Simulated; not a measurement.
# Charge state +1 of Sc_Mg in MgO (Fm-3m), part 2 of 2

One charge state (+1) of a substitutional impurity in MgO (Fm-3m), run in a cell of 54 host atoms with 1 Mg taken out and 1 Sc put in.

Plane-wave PAW DFT, r2SCAN; relaxation and single points of a defect supercell at fixed charge in a uniform background.

So far: Starting point; Relaxation, r2SCAN.

## 3. Levels and charges at this geometry

Level of this step: plane-wave PAW DFT, r2SCAN; single point of a charged defect supercell on the structure relaxed with r2SCAN; PAW set soft_1.

Defect states can disperse in a cell of this size, so the energy is taken again at a 2×2×2 shifted mesh, on the relaxed structure. This run also reports how far each state near the gap is spread.

The sampling is now a 2×2×2 shifted mesh.

The input, qp1.point/input.yaml:

```yaml
crystal:
  checkpoint: "../qp1.relax.run"
  host: checkpoint
total_charge: 1
basis:
  ecutwfc: 500
  xc_grid: 2
hamiltonian:
  xc: r2scan
  pseudopotentials: { kind: paw, paw: { folder: soft_1 } }
kpoints:
  mp_grid: { grid: [2, 2, 2], shift: [0.5, 0.5, 0.5] }
scf:
  occupations: { method: fermi_dirac, width: 0.01 }
  max_iter: 60
output:
  forces: true
  eigenvalues: true
  charged_corrections:
    epsilon: 3.24
    static_epsilon: 10.37
    defect_position: [0.666667, 0.666667, 0.333333]
  eigenstates: { localisation: true }
  populations: true
checkpoint:
  read: "../qp1.relax.run"
  write: "../qp1.point.run"
  compress: false
  write_wavefunctions: false
  write_every: 100000
```

On the command line:

```sh
$ dft run input.yaml --threads 4 --pin off --max-ram 7536MiB --backend cpu --events-out ev --progress --plain --runs-dir out
```

Numbers of over 12 decimals in the logs are rounded to 6 here.

The log of the run:

```text
[...]
Warning: the atoms were moved onto the symmetric positions of the space group found under crystal.symmetry.tolerance 1.0e-5 (fractional; [...]
Warning: checkpoint.read: the run can stay near the saved state's solution: 42 site(s) moved relative to the saved geometry (max |Δs| = 3.435e-6 fractional); [...]
crystal.checkpoint: the structure is that of <dir>, a `relax` run, at its step 6: its result, under r2scan at a charge of 1 e; 54 atoms read, 0 with a starting moment; crystal.structure_sha256 for this input is
[...]
Crystal: 54 atoms, lattice volume = 502.776 Å³
Basis set: ecut = 500 eV, 12675 PW (Γ), exchange–correlation on 144×144×144 points (8 copies of the dense FFT grid, shifted against one another)
Bands: 270, of which v1, the nominal top of the filled ones, is band 216 counted from 1 (215 counted from 0)
Symmetry: 1 space group operations
k-points: 4 of 8 (time reversal used)
[...]
SCF iter   7: F=-67681.148979 eV  HF=-67681.148979 eV  |F-HF|=7.57e-10  |Δ(HF+E_count)|=   3.06e-8  Δρ=1.44e-6  dr2=6.37e-9  dr2_τ=7.59e-10  ethr=2.31e-11  ⟨swp⟩=5.5  Hψ=3293  notcnv=0
SCF 1 converged in 7 iterations: F = -67681.148979 eV  dr2 = 6.37e-9
[...]
SCF converged after 7 iterations
Free energy (F): -67681.148979 eV
[...]
Internal energy: -67681.148979 eV  (E = F + TS)
E sigma→0 (E₀):  -67681.148979 eV
Fermi energy:    10.724655 eV
[...]
--- Forces (eV/Å), atoms counted from 1 ---
  atom   1  Mg     0.00015174    -0.00008430    -0.01309075
  atom   2  O      0.00460305     0.00464510     0.00035887
  [... 10 atoms left out ...]
  atom  13  Mg     0.00143599     0.00047678    -0.00095554
  [... 14 atoms left out ...]
  atom  28  O     -0.01963860    -0.01969707    -0.03680956
  [... 3 atoms left out ...]
  atom  32  O     -0.01993714    -0.03638575    -0.02017970
  [... 1 atom left out ...]
  atom  34  O      0.03677648     0.02046957     0.01986058
  [... 2 atoms left out ...]
  atom  37  Mg     0.00073559     0.00147174    -0.00095836
  [... 6 atoms left out ...]
  atom  44  O     -0.03635083    -0.01999570    -0.02018011
  [... 1 atom left out ...]
  atom  46  O      0.02053857     0.03664088     0.01986233
  [... 2 atoms left out ...]
  atom  49  Mg     0.00869811     0.00870991    -0.00019637
  atom  50  O      0.02029556     0.02022861     0.03609426
  atom  51  Sc     0.00046273     0.00049822     0.00054088
  [... 3 atoms left out ...]
  max |Σ_I F_I| component: 1.94e-2 eV/Å
--- Charged-cell corrections in eV (Makov–Payne, q = +1.000 e, ε = 3.240 of the electrons, 10.370 with the ions) ---
[...]
E_corr1          = +0.807157  (monopole, q²α_M/2εL)
  F Makov-Payne    = n/a  (the rows are of the electrons' constant alone; dft place-levels tells what screens the charge)
[...]
--- Band table (eV) ---
[...]
[... further k-points left out ...]
--- Löwdin populations: 54 sites ---
  site symbol       q [e]
     0     Mg      8.4326
     1      O      7.4207
  [... 10 atoms left out ...]
    12     Mg      8.4244
  [... 14 atoms left out ...]
    27      O      7.2435
  [... 3 atoms left out ...]
    31      O      7.2435
  [... 1 atom left out ...]
    33      O      7.2436
  [... 2 atoms left out ...]
    36     Mg      8.4244
  [... 6 atoms left out ...]
    43      O      7.2435
  [... 1 atom left out ...]
    45      O      7.2436
  [... 2 atoms left out ...]
    48     Mg      8.4246
    49      O      7.2436
    50     Sc     10.0096
  [... 3 atoms left out ...]
  spilling = 0.008219 (of n_electrons = 432.000000)
```

Run time: 55 s. Hardware: 4 threads of Arm Neoverse V1, shared host; peak memory 3.4 GiB; 3.5 min of CPU time.

Reading the cycles: dr2 is the Hartree energy of the density residual (eV), the measure of convergence; HF is the Harris–Foulkes estimate of the energy, which meets the free energy F at convergence.

Under r2SCAN at a 2×2×2 shifted mesh the largest force component on this structure is 0.04 eV/Å.

States next to the filling edge at the first k-point, on the run's own zero (eigenstates.tsv). The participation number counts the atoms that a state is spread over, of 54; bands count from 0.

```csv
spin,band,energy (eV),occupation,participation,largest share on,share
both,210,7.378,2.00,21.2,O8,0.06
both,211,7.451,2.00,27.4,O6,0.06
both,212,7.535,2.00,27.0,O24,0.06
both,213,7.535,2.00,27.0,O4,0.06
both,214,7.835,2.00,28.4,O6,0.05
both,215,7.835,2.00,28.4,O6,0.05
both,216,13.621,0.00,1.9,Sc51,0.72
both,217,13.629,0.00,1.9,Sc51,0.73
both,218,13.629,0.00,1.9,Sc51,0.73
both,219,14.090,0.00,53.7,O26,0.02
both,220,16.026,0.00,53.2,O8,0.02
```

Under r2SCAN at the first k-point of a 2×2×2 shifted mesh, the highest filled state is spread over 28 of 54 atoms, and the lowest empty one, 5.79 eV above it, is spread over 2 of 54 atoms.

Valence electrons by atom (Löwdin), nearest atoms first, with the excess over far atoms of the same element, which can also hold differences between inequivalent host sites (the log counts sites from 0):

```
atom  distance from the centre (Å)  electrons  excess
Sc51                          0.01     10.010       -
 O44                          2.09      7.244  -0.177
 O32                          2.09      7.244  -0.177
 O50                          2.10      7.244  -0.177
 O28                          2.10      7.244  -0.177
 O46                          2.10      7.244  -0.177
 O34                          2.10      7.244  -0.177
Mg49                          3.01      8.425  -0.009
```

From the caveats of place-levels on the r2SCAN run of this state at a 2×2×2 shifted mesh, each cut to its opening words:

- charge +1: its alignment with the host at atomic sites is doubtful: the cell is too small to show whether the defect's potential has decayed: take a larger one

## 4. Results

```
charge                                                                 : +1
total moment                                                           : none, the run has no spin polarisation
energy gained in the first finished relaxation of this state as set up : 1.16 eV, from the randomly displaced start
largest displacement from the ideal sites                              : 0.04 Å
neighbours of Sc51                                                     : O 2.10, O 2.10, O 2.10, O 2.10, O 2.10, O 2.10 Å
correction by place-levels, image charge and alignment (r2SCAN)        : 0.47 eV
move of Sc51 off its site                                              : 0.00 Å
highest filled state at the first k-point                              : spread over 28 of 54 atoms
lowest empty state at the first k-point                                : 5.79 eV above it, spread over 2 of 54 atoms
```

**Reading.** At charge +1 the cell relaxes by 1.16 eV from its start (a figure that depends in part on that start) in its first finished relaxation; after the last one (r2SCAN) atoms stand up to 0.04 Å from the ideal sites; at the first k-point the highest filled state is spread over 28 of 54 atoms and the lowest empty one lies 5.79 eV above it. place-levels (r2SCAN) holds charge +1 at 0 μB, and puts (+1/0) at 5.58 eV above the valence top, with a gap of 5.68 eV. The energy fell by 1.160 eV from the randomly displaced start; against the sites as typed, Mg49 ends farthest off, by 0.04 Å, once the mean shift is taken out. Against a neutral run at the same places, place-levels reads the difference in charge as narrow (1.23 Å where it is widest against the cell, wide from 1.26 Å); the carrier so read can be that of either run. Limits: the images are only 8.9 Å apart; r2SCAN makes the gap too small and tends to spread out bound carriers.

[Logs are printed without paths, hosts, clocks, repeated set-up lines and the standing remarks that a program may print on its own settings, such as how far it seeks lower states.]

[Hosts, paths, dates, database ids (printed as entryN), source tags and the programs' standing remarks are cut or masked in the printed files.]

[A defect's name tells the site on which it was built; relaxed atoms can leave that site.]

[For some hosts the program warned that the k-mesh of the response run may be too coarse for force constants and the static dielectric constant; such warnings are not shown here.]
